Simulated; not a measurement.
# GaN (F-43m): Ga_i (4-fold void), q = +2

Aim: the structure, spin and electronic states of Ga_i (4-fold void) in GaN (F-43m) with charge +2. The model is a cell of 54 host atoms with 1 Ga put in.

Calculated with an electronic-structure code; plane-wave PAW DFT, r2SCAN and HSE06; relaxation and single points of a defect supercell at fixed charge in a uniform background.

## (1) Starting point

The cell holds 55 atoms: 28 Ga and 27 N. Its edges and angles: a = 9.542 Å, b = 9.542 Å, c = 9.542 Å, α = 60.0°, β = 60.0°, γ = 60.0°. It derives from GaN (space group F-43m). Nearest the centre at fractional (0.167, 0.833, 0.833): Ga55 at 0.00 Å, N14 at 1.95 Å, N6 at 1.95 Å, N36 at 1.95 Å, N18 at 1.95 Å, Ga35 at 2.25 Å, Ga23 at 2.25 Å, Ga13 at 2.25 Å. The cell carries charge +2.

As a file:

```xyz
55
Lattice="0.0000 6.7473 6.7473 6.7473 0.0000 6.7473 6.7473 6.7473 0.0000" Properties=species:S:1:pos:R:3 pbc="T T T"
Ga    0.0000    0.0000    0.0000
N     1.1245    1.1245    1.1245
Ga    2.2491    2.2491    0.0000
N     3.3736    3.3736    1.1245
Ga    4.4982    4.4982    0.0000
N     5.6227    5.6227    1.1245
Ga    2.2491    0.0000    2.2491
N     3.3736    1.1245    3.3736
Ga    4.4981    2.2491    2.2491
N     5.6228    3.3736    3.3736
Ga    6.7473    4.4982    2.2491
N     7.8719    5.6227    3.3736
Ga    4.4982    0.0000    4.4982
N     5.6227    1.1245    5.6227
Ga    6.7473    2.2491    4.4982
N     7.8719    3.3736    5.6227
Ga    8.9964    4.4982    4.4982
N    10.1209    5.6227    5.6227
Ga    0.0000    2.2491    2.2491
N     1.1245    3.3736    3.3736
Ga    2.2491    4.4981    2.2491
N     3.3736    5.6228    3.3736
Ga    4.4982    6.7473    2.2491
N     5.6227    7.8719    3.3736
Ga    2.2491    2.2491    4.4981
N     3.3736    3.3736    5.6228
Ga    4.4981    4.4981    4.4981
N     5.6228    5.6228    5.6228
Ga    6.7473    6.7473    4.4981
N     7.8719    7.8719    5.6228
Ga    4.4982    2.2491    6.7473
N     5.6227    3.3736    7.8719
Ga    6.7473    4.4981    6.7473
N     7.8719    5.6228    7.8719
Ga    8.9964    6.7473    6.7473
N    10.1209    7.8719    7.8719
Ga    0.0000    4.4982    4.4982
N     1.1245    5.6227    5.6227
Ga    2.2491    6.7473    4.4982
N     3.3736    7.8719    5.6227
Ga    4.4982    8.9964    4.4982
N     5.6227   10.1209    5.6227
Ga    2.2491    4.4982    6.7473
N     3.3736    5.6227    7.8719
Ga    4.4981    6.7473    6.7473
N     5.6228    7.8719    7.8719
Ga    6.7473    8.9964    6.7473
N     7.8719   10.1209    7.8719
Ga    4.4982    4.4982    8.9964
N     5.6227    5.6227   10.1209
Ga    6.7473    6.7473    8.9964
N     7.8719    7.8719   10.1209
Ga    8.9964    8.9964    8.9964
N    10.1209   10.1209   10.1209
Ga   11.2454    6.7473    6.7473
```

Known beforehand: the electronic dielectric constant, 6.00, and the static one, 10.56, computed on the host (DFPT, PBEsol).

The cell's shortest repeat is 9.5 Å.

The run is spin-polarised, with the moment locked to 1 μB.

## (2) Geometry, r2SCAN

Each atom starts 0.05 Å or so off its site in a random direction: a symmetric start keeps its symmetry, and would miss off-centre moves and Jahn–Teller distortions. Forces are taken on a 2×2×2 shifted mesh. The cell holds 2 electrons fewer than the neutral one, with a uniform background that keeps it neutral on the whole. The electron count is odd, so at least one spin is unpaired; this run locks the moment at 1 μB.

The input, qp2_M1.relax/input.yaml:

```yaml
crystal:
  lattice:
    - [0.0, 2.24909695, 2.24909695]
    - [2.24909695, 0.0, 2.24909695]
    - [2.24909695, 2.24909695, 0.0]
  atoms:
    - { symbol: Ga, position: [0.0, 0.0, 0.0] }
    - { symbol: "N", position: [0.25, 0.25, 0.25] }
  supercell: [3, 3, 3]
  defects:
    - { interstitial: { symbol: Ga, position: [0.166667, 0.833333, 0.833333] } }
total_charge: 2
basis:
  ecutwfc: 500
  xc_grid: 2
hamiltonian:
  xc: r2scan
  pseudopotentials: { kind: paw, paw: { folder: soft_1 } }
kpoints:
  mp_grid: { grid: [2, 2, 2], shift: [0.5, 0.5, 0.5] }
magnetization:
  spin_polarized: true
  initial_magnetization: 1
  spin_locking: { lock_magnetization: hard }
scf:
  occupations: { method: fixed }
  max_iter: 60
output:
  forces: true
  charged_corrections:
    epsilon: 6.0
    static_epsilon: 10.56
    defect_position: [0.166667, 0.833333, 0.833333]
relax:
  f_tol: 0.02
  max_steps: 60
  random_displacement: { amplitude: 0.05, seed: 771 }
checkpoint:
  write: "../qp2_M1.relax.run"
  compress: false
  write_wavefunctions: true
  write_every: 100000
```

Command:

```bash
$ dft run input.yaml --threads 32 --pin off --max-ram 84787MiB --backend cuda --events-out ev --progress --plain --runs-dir out --max-vram 78GiB
```

Numbers of over 12 decimals in the logs are rounded to 6 here.

Output:

```text
[... repeated set-up lines and file paths are left out, and long positions are rounded to six places ...]
Warning: This run holds its total moment fixed (magnetization.spin_locking.lock_magnetization: hard) and mixes its density by anderson or broyden (scf.mixing.algorithm, typed or taken by auto). [...]
Engine: dft, aarch64-unknown-linux-gnu
Pseudopotentials: kind: paw
Pseudopotential: Ga, paw, valence charge 13, recommended cutoff 500 eV (meta_gga), soft_1/Ga.paw
Pseudopotential: N, paw, valence charge 5, recommended cutoff 500 eV (meta_gga), soft_1/N.paw
Functional definition: r2SCAN
  parameter k0 = 0.174
  parameter k1 = 0.065
  parameter a1 = 4.9479
  exchange = r2scan_x(k0 = k0, k1 = k1, a1 = a1)
  correlation = r2scan_c
[...]
Crystal: 55 atoms, lattice volume = 614.353 Å³
Basis set: ecut = 500 eV, 15593 PW (Γ), exchange–correlation on 144×144×144 points (8 copies of the dense FFT grid, shifted against one another)
Bands: 304, of which v1, the nominal top of the filled ones, is band 249 counted from 1 (248 counted from 0)
Symmetry: 1 space group operations
k-points: 4 of 8 (time reversal used)
Non-local potential: Ga, projectors of the file, l = 0: 2, l = 1: 2, l = 2: 3, l = 3: 1
Non-local potential: N, projectors of the file, l = 0: 2, l = 1: 2, l = 2: 1
PAW form: soft (Blöchl's): semilocal exchange-correlation on the pseudo side does not see the compensation charge
PAW frozen core: Ga, regenerated for the run's functional (the file was generated under x = pbe(κ = 0.804, μ = 0.219515), c = pbe(β = 0.066725))
PAW frozen core: N, regenerated for the run's functional (the file was generated under x = pbe(κ = 0.804, μ = 0.219515), c = pbe(β = 0.066725))
PAW one-centre angular grid: Ga, 590 points (default); XC on 160 Gauss nodes
PAW one-centre angular grid: N, 302 points (default); XC on 160 Gauss nodes
Initial density: superposition of atomic densities (chi_scale 0.1, normalization cell, long waves kept (reshape's long-wave potential 0.20 eV rms))
Starting moments: Σ|m| = 1 μB on 55 of 55 sites
Initial wavefunctions: pseudopotential atomic-orbital guess
[...]
Functional: x = r2scan, c = r2scan; τ floored in thin density (d = 2e-4 eV/Å³)
SCF iter   1: F=—  HF=-116580.859533 eV  |Δ(HF+E_count)|=         —  Δρ=6.48e-2 (↑6.25e-2 ↓6.48e-2)  dr2=7.34e1  dr2_τ=1.91e0  dr2_m=9.81e-2  M=1.000 μB ∫|m|=1.055 μB  Hψ=7025
preconditioner: auto → Resta (q_TF=auto, 2.634 Å⁻¹)  ε∞=4.3  [insulator: Δε(μ)=1.145 eV  Ē_g=18.265 eV  n_scr=168 (ndim 8)  ℏωp=33.4 eV  f_vac=0.000  ε∞_Penn≈4.3]
spin=Collinear: Resta preconditioning applied to the charge; magnetization (m = ρ↑ − ρ↓) channel mixes plain (no charge-response kernel on spin).
SCF iter   2: F=—  HF=-116567.353406 eV  |Δ(HF+E_count)|=    1.35e1  Δρ=4.06e-2 (↑4.06e-2 ↓4.01e-2)  dr2=2.71e1  dr2_τ=9.86e-2  dr2_m=1.75e-3  M=1.000 μB ∫|m|=1.181 μB  Hψ=4634  κ⁻¹=1.0e0(r=1)
[...]
SCF iter  12: F=-116563.750279 eV  HF=-116563.750277 eV  |Δ(HF+E_count)|=   1.53e-5  Δρ=1.57e-5 (↑1.57e-5 ↓1.57e-5)  dr2=2.88e-6  dr2_τ=2.35e-8  dr2_m=7.65e-9  M=1.000 μB ∫|m|=1.148 μB  Hψ=6367
SCF 1 converged in 12 iterations: F = -116563.750279 eV  dr2 = 2.88e-6
  greatest PAW one-centre occupation: 0.995 electrons in one spin orbital (limit 2), on the Ga atom at site 12 (counted from 0), in its partial waves of l = 2
relax step   1: F+E_penalty+E_count = -116563.75027881 eV  Δ(F+E_penalty+E_count) = +0.000e0 eV  max|allowed force component| = 6.878e0 eV/Å  Δτ_max = 0.0000 Å  (12 SCF iters, dr2 threshold 1.00e-5 eV, accepted)
[... the SCF cycles and remarks between the steps are left out from here to the last step ...]
relax step   2: F+E_penalty+E_count = -116567.44478695 eV  Δ(F+E_penalty+E_count) = -3.695e0 eV  max|allowed force component| = 2.881e0 eV/Å  Δτ_max = 0.1238 Å  (9 SCF iters, dr2 threshold 1.00e-4 eV, accepted)
relax step   3: F+E_penalty+E_count = -116568.37820377 eV  Δ(F+E_penalty+E_count) = -9.334e-1 eV  max|allowed force component| = 9.244e-2 eV/Å  Δτ_max = 0.1144 Å  (8 SCF iters, dr2 threshold 1.00e-4 eV, accepted)
relax step   4: F+E_penalty+E_count = -116568.38119580 eV  Δ(F+E_penalty+E_count) = -2.992e-3 eV  max|allowed force component| = 1.475e-2 eV/Å  Δτ_max = 0.0159 Å  (8 SCF iters, dr2 threshold 5.34e-7 eV, accepted)
[...]
SCF 5 converged in 3 iterations: F = -116568.381196 eV  dr2 = 2.18e-8
relax step   5: F+E_penalty+E_count = -116568.38119591 eV  Δ(F+E_penalty+E_count) = -1.075e-7 eV  max|allowed force component| = 1.478e-2 eV/Å  Δτ_max = 0.0000 Å  (3 SCF iters, accepted)
[...]
SCF iter   2: F=-116568.381196 eV  HF=-116568.381196 eV  |Δ(HF+E_count)|=   5.03e-9  Δρ=9.35e-7 (↑8.88e-7 ↓9.35e-7)  dr2=1.35e-8  dr2_τ=3.82e-11  dr2_m=1.26e-11  M=1.000 μB ∫|m|=1.106 μB  Hψ=4452
SCF 6 converged in 2 iterations: F = -116568.381196 eV  dr2 = 1.35e-8
[...]
NSCF: frozen V_eff on 4 k-points
the band table was solved once a step of the walk had ended and its energy, with any forces and stress, was formed, with the checks that follow a solve (7788 applications of the Hamiltonian). They found nothing against the state; [...]
SCF converged after 2 iterations
Stability not checked: this state was not tested for a lower state beside it, because the mixer in use, unlike msr1, does not test its closes by its own steps (another_mixer; see scf.mixing.algorithm and scf.lower_state_search)
Magnetization: 1.0000 μB (249.0000 up, 248.0000 down)
Absolute magnetization: 1.0649 μB (∫|ρ↑−ρ↓|, with the PAW one-centre terms)
Spin contamination: 0.0007 ħ² per cell (⟨S²⟩ above its minimum at these occupations)
Per-site moments (μB) at R_I (Å): [(0.00208679, 0.772145), (0.013702, 0.772145), (0.000970247, 0.798703), [... 6 left out ...]
Free energy (F): -116568.381196 eV
Harris-Foulkes:  -116568.381196 eV  (|F-HF|=2.42e-9)
Internal energy: -116568.381196 eV  (E = F + TS)
E sigma→0 (E₀):  -116568.381196 eV
Fermi energy:    12.833960 (↑ 13.225512, ↓ 9.725551) eV
--- Per-component energies (eV) ---
  E_band       = -288.956267
  E_kinetic    = 6599.581480
  E_local      = -39095.255187  (includes V_loc(G=0)·N_el)
  E_nonlocal   = -1523.079596
  E_hartree    = 24983.634169
  E_xc         = -3174.918769
  E_vxc        = -3823.054605  (∫ρ·V_xc dr)
  E_paw        = -59820.884114  (= ΣΔE_a)
  E_vpaw       = -12622.573532  (= ΣTr[D̂ρ^β])
  E_aug_tail   = 0.000640  (compensation charges beyond the density's cutoff)
  E_vtau       = 208.155912  (kinetic-family band-sum trace: ∫τ·v_τ [+ j·A + Jᵃ·Aᵃ] dr)
  E_ewald      = -44518.375740
  E_core_change = -19.084079  (= ΣΔE_core)
  E_smearing   = -0.000000  (= −TS)
  E_closure    = 0.000000  (closes the sum)
  E_deformation_potential = 37.156820  (in the stress; not in F)
  Σ components = -116568.381196   (vs F -116568.381196, Δ=0.00e0)
--- Forces (eV/Å), atoms counted from 1 ---
  atom   1  Ga    -0.00118215     0.00760156    -0.00470881
  atom   2  N      0.00300349    -0.00144073    -0.00090812
  [... 2 atoms left out ...]
  atom   5  Ga    -0.00938141     0.00469388    -0.00059320
  atom   6  N     -0.00724731     0.01478041    -0.00117368
  [... 49 more lines of this table ...]
  max |Σ_I F_I| component: 6.61e-4 eV/Å
--- Charged-cell corrections in eV (Makov–Payne, q = +2.000 e, ε = 10.560) ---
  F (periodic)     = -116568.381196  (uncorrected; the corrections below are reported, never added to it)
  E_corr1          = +0.926584  (monopole, q²α_M/2εL)
  F Makov-Payne    = -116567.454612  (F + E_corr1; no measured alignment; for a localised charge, not one spread in a band: unchecked)
  no potential alignment in this run, which stands beside a crystal: run the host's input off dft write-host-input, and read the two finished runs by dft place-levels (neither reads a slab, a wire or a sheet, whose cell leaves a vacuum)
--- Band table (eV; the first three rows and the last of 8) ---
  k-point 0 ↑: bands = ["-7.3281", "-6.8418", "-6.7909", "-6.7900", "-6.6680", "-6.4294", "-6.3438", "-6.3430", "-6.2593", "-6.2587", [... rest cut ...]
  k-point 1 ↑: bands = ["-7.2552", "-6.8711", "-6.8100", "-6.7975", "-6.6283", "-6.5174", "-6.4161", "-6.3915", "-6.2646", "-6.2122", [... rest cut ...]
--- Relaxed structure (5 steps of the walk, 5 accepted, 0 SCFs on fresh bases) ---
  F+E_penalty+E_count = -116568.38119591 eV   max|allowed force component| = 1.478e-2 eV/Å
  atoms:
    - { symbol: Ga, position: [-0.016556, 0.017186, 0.016608] }
    - { symbol: N, position: [0.085172, 0.085685, 0.085500] }
    [... 2 atoms left out ...]
    - { symbol: Ga, position: [-0.016646, 0.016828, 0.649860] }
    - { symbol: N, position: [0.084261, 0.081409, 0.750728] }
  [... 49 more lines of this table ...]
```

Elapsed: 12 s, on 1 × NVIDIA GB200 with 32 threads of Arm Neoverse V2, shared host; peak memory 3.5 GiB.

Step by step:

| step | energy less that of the first step (eV) | largest force component (eV/Å) |
| --- | --- | --- |
| 1 | 0.0000 | 6.8780 |
| 2 | -3.6945 | 2.8813 |
| 3 | -4.6279 | 0.0924 |
| 4 | -4.6309 | 0.0148 |
| 5 | -4.6309 | 0.0148 |

The atoms that moved most (Å, from the sites as typed, ahead of the random displacement, the mean shift of all atoms taken out):

| atom | dx | dy | dz | length |
| --- | --- | --- | --- | --- |
| Ga31 | 0.000 | 0.228 | 0.001 | 0.228 |
| Ga1 | 0.228 | -0.001 | 0.002 | 0.228 |
| Ga23 | 0.000 | 0.002 | 0.227 | 0.227 |
| Ga13 | -0.002 | -0.002 | -0.227 | 0.227 |
| Ga5 | 0.000 | -0.227 | -0.001 | 0.227 |
| Ga35 | -0.226 | 0.000 | -0.002 | 0.226 |
| N32 | 0.026 | 0.031 | 0.026 | 0.048 |
| N2 | 0.030 | 0.026 | 0.026 | 0.048 |

The largest force component ends at 0.0148 eV/Å, within the tolerance of 0.02 eV/Å. The energy fell by 4.63 eV, counted from the randomly displaced start.

Neighbours of Ga55 at the end:

```csv
atom,distance (Å)
N14,1.930
N6,1.932
N36,1.932
N18,1.933
Ga35,2.475
Ga5,2.475
Ga13,2.476
Ga23,2.476
Ga1,2.478
Ga31,2.478
```

## (3) Levels and charges at this geometry

This run also reports how far each state near the gap is spread, and the spin density at the nuclei.

The input, qp2_M1.semi/input.yaml:

```yaml
crystal:
  checkpoint: "../qp2_M1.relax.run"
  host: checkpoint
total_charge: 2
basis:
  ecutwfc: 500
  xc_grid: 2
hamiltonian:
  xc: r2scan
  pseudopotentials: { kind: paw, paw: { folder: soft_1 } }
kpoints:
  mp_grid: { grid: [2, 2, 2], shift: [0.5, 0.5, 0.5] }
magnetization:
  spin_polarized: true
  initial_magnetization: 1
  spin_locking: { lock_magnetization: hard }
scf:
  occupations: { method: fixed }
  max_iter: 60
output:
  forces: true
  charged_corrections:
    epsilon: 6.0
    static_epsilon: 10.56
    defect_position: [0.166667, 0.833333, 0.833333]
  eigenvalues: true
  eigenstates: { localisation: true }
  efg: {}
checkpoint:
  read: "../qp2_M1.relax.run"
  write: "../qp2_M1.semi.run"
  compress: false
  write_wavefunctions: false
  write_every: 100000
```

Output:

```text
[...]
crystal.checkpoint: the structure is that of <dir>, a `relax` run, at its step 5: its result, under r2scan at a charge of 2 e; 55 atoms read, 0 with a starting moment; crystal.structure_sha256 for this input is
[...]
device memory: the entry about to start is reckoned to put 18.7 GiB on a device that reports 161.4 GiB free (of which the cap on the GPU budget leaves the run 78.0 GiB)
GPU FFT provider: cuFFT
GPU libraries: cuBLAS 13.8.1, cuFFT 12.4.0, cuSOLVER 12.3.2
GPU matrix products: emulated (plane waves: as basis.precision tells), large ones in fixed point in workspaces of 1.00 GiB
Crystal: 55 atoms, lattice volume = 614.353 Å³
Basis set: ecut = 500 eV, 15593 PW (Γ), exchange–correlation on 144×144×144 points (8 copies of the dense FFT grid, shifted against one another)
Bands: 304, of which v1, the nominal top of the filled ones, is band 249 counted from 1 (248 counted from 0)
Symmetry: 1 space group operations
[...]
k-points: 4 of 8 (time reversal used)
[...]
Stability of the state it starts from, as read at its close in the collinear treatment: not read, because the mixer in use, unlike msr1, does not test its closes by its own steps (another_mixer); its run was given moments
Starting moments: Σ|m| = 1 μB on 55 of 55 sites; this step starts from the density that it was given
[...]
GPU buffer pool allocated for 373248 grid points (all kernels)
GPU transforms: local potential and band sums: pruned to the plane-wave sphere, on 72×72×72
[...]
SCF iter   1: F=—  HF=-116568.381196 eV  |Δ(HF+E_count)|=         —  Δρ=9.35e-7 (↑8.88e-7 ↓9.35e-7)  dr2=1.35e-8  dr2_τ=3.82e-11  dr2_m=1.23e-11  M=1.000 μB ∫|m|=1.106 μB  Hψ=5990
[...]
SCF iter   2: F=-116568.381196 eV  HF=-116568.381196 eV  |Δ(HF+E_count)|=   2.02e-9  Δρ=7.02e-7 (↑7.02e-7 ↓6.94e-7)  dr2=8.43e-9  dr2_τ=2.35e-11  dr2_m=5.62e-13  M=1.000 μB ∫|m|=1.106 μB  Hψ=4419
SCF 1 converged in 2 iterations: F = -116568.381196 eV  dr2 = 8.43e-9
[...]
this state was not tested for a lower state beside it, because the mixer in use, unlike msr1, does not test its closes by its own steps (another_mixer; see scf.mixing.algorithm and scf.lower_state_search)
SCF converged after 2 iterations
Magnetization: 1.0000 μB (249.0000 up, 248.0000 down)
Absolute magnetization: 1.0649 μB (∫|ρ↑−ρ↓|, with the PAW one-centre terms)
[...]
Per-site moments (μB) at R_I (Å): [(0.0020868, 0.772145), (0.013702, 0.772145), (0.000970253, 0.798703), [... 6 left out ...]
Free energy (F): -116568.381196 eV
[...]
Internal energy: -116568.381196 eV  (E = F + TS)
E sigma→0 (E₀):  -116568.381196 eV
Fermi energy:    12.833960 (↑ 13.225513, ↓ 9.725551) eV
[...]
--- Forces (eV/Å), atoms counted from 1 ---
  atom   1  Ga    -0.00119371     0.00762226    -0.00472801
  atom   2  N      0.00300283    -0.00144072    -0.00090906
  [... 2 atoms left out ...]
  atom   5  Ga    -0.00940335     0.00470418    -0.00060484
  atom   6  N     -0.00724878     0.01478195    -0.00117246
  [... 49 more lines of this table ...]
  max |Σ_I F_I| component: 7.33e-4 eV/Å
--- PAW observables at the nuclei: V_zz in 10²¹ V/m², potentials from the cell's mean, atoms counted from 1 ---
  atom   1  Ga V_zz =   -12.438093   η = 0.6789   by run symmetry: allowed
            electrostatic potential = -4135.241299 V   contact ρ = 191349.698243 e/Å³   contact ρ_s (e/Å³): all electrons +0.814117, valence +0.803518
  [...]
--- Charged-cell corrections in eV (Makov–Payne, q = +2.000 e, ε = 6.000 of the electrons, 10.560 with the ions) ---
[...]
E_corr1          = +1.630788  (monopole, q²α_M/2εL)
  F Makov-Payne    = n/a  (the rows are of the electrons' constant alone; dft place-levels tells what screens the charge)
[...]
--- Band table (eV; the first three rows and the last of 8) ---
[...]
```

Wall time 6.2 s (1 × NVIDIA GB200 with 32 threads); peak memory 3 GiB; 76 s of CPU time.

States next to the filling edge at the first k-point, on the run's own zero (eigenstates.tsv). The participation number counts the atoms that a state is spread over, of 55; bands count from 0.

```csv
spin,band,energy (eV),occupation,participation,largest share on,share
down,242,9.030,1.00,23.7,N46,0.11
down,243,9.036,1.00,29.6,N16,0.05
down,244,9.257,1.00,35.3,N46,0.05
down,245,9.258,1.00,35.2,N46,0.05
down,246,9.725,1.00,31.7,N44,0.06
down,247,9.726,1.00,31.7,N40,0.06
down,248,12.442,0.00,47.5,Ga55,0.04
down,249,13.868,0.00,29.3,Ga55,0.10
down,250,14.150,0.00,40.2,Ga31,0.05
down,251,14.153,0.00,40.3,Ga23,0.05
down,252,14.190,0.00,29.8,N18,0.10
up,243,9.006,1.00,29.2,N16,0.05
up,244,9.224,1.00,34.9,N46,0.05
up,245,9.225,1.00,34.9,N46,0.05
up,246,9.693,1.00,31.1,N44,0.06
up,247,9.693,1.00,31.1,N40,0.06
up,248,12.320,1.00,43.6,Ga55,0.05
up,249,13.745,0.00,29.8,Ga55,0.11
up,250,14.053,0.00,37.7,Ga55,0.06
up,251,14.056,0.00,37.8,Ga55,0.06
up,252,14.068,0.00,28.3,N18,0.10
up,253,14.513,0.00,45.7,Ga17,0.06
```

The largest moments in the atoms' spheres: N18 0.05, N6 0.05, N36 0.05, N14 0.05, Ga55 0.02, N12 0.02 μB.

Isotropic hyperfine couplings from the contact spin densities (Fermi contact term with core polarisation, no dipolar part), the largest:

```
atom  isotope  distance from the centre (Å)  contact spin density (e/Å³)  A (MHz)
Ga55     69Ga                          0.00                         6.07    968.3
Ga17     69Ga                          3.94                         2.32    370.4
Ga11     69Ga                          3.94                         2.02    322.3
Ga53     69Ga                          3.94                         2.02    322.0
Ga15     69Ga                          3.93                         2.01    320.4
 Ga5     69Ga                          2.47                        0.901    143.6
Ga35     69Ga                          2.48                        0.901    143.6
Ga13     69Ga                          2.47                        0.893    142.3
Ga23     69Ga                          2.48                        0.824    131.3
 Ga1     69Ga                          2.48                        0.814    129.8
```

(Continued in part 2 of 2.)

[Logs are printed without paths, hosts, clocks, repeated set-up lines and the standing remarks that a program may print on its own settings, such as how far it seeks lower states.]

[Hosts, paths, dates, database ids (printed as entryN), source tags and the programs' standing remarks are cut or masked in the printed files.]

[A defect's name tells the site on which it was built; relaxed atoms can leave that site.]

[For some hosts the program warned that the k-mesh of the response run may be too coarse for force constants and the static dielectric constant; such warnings are not shown here.]
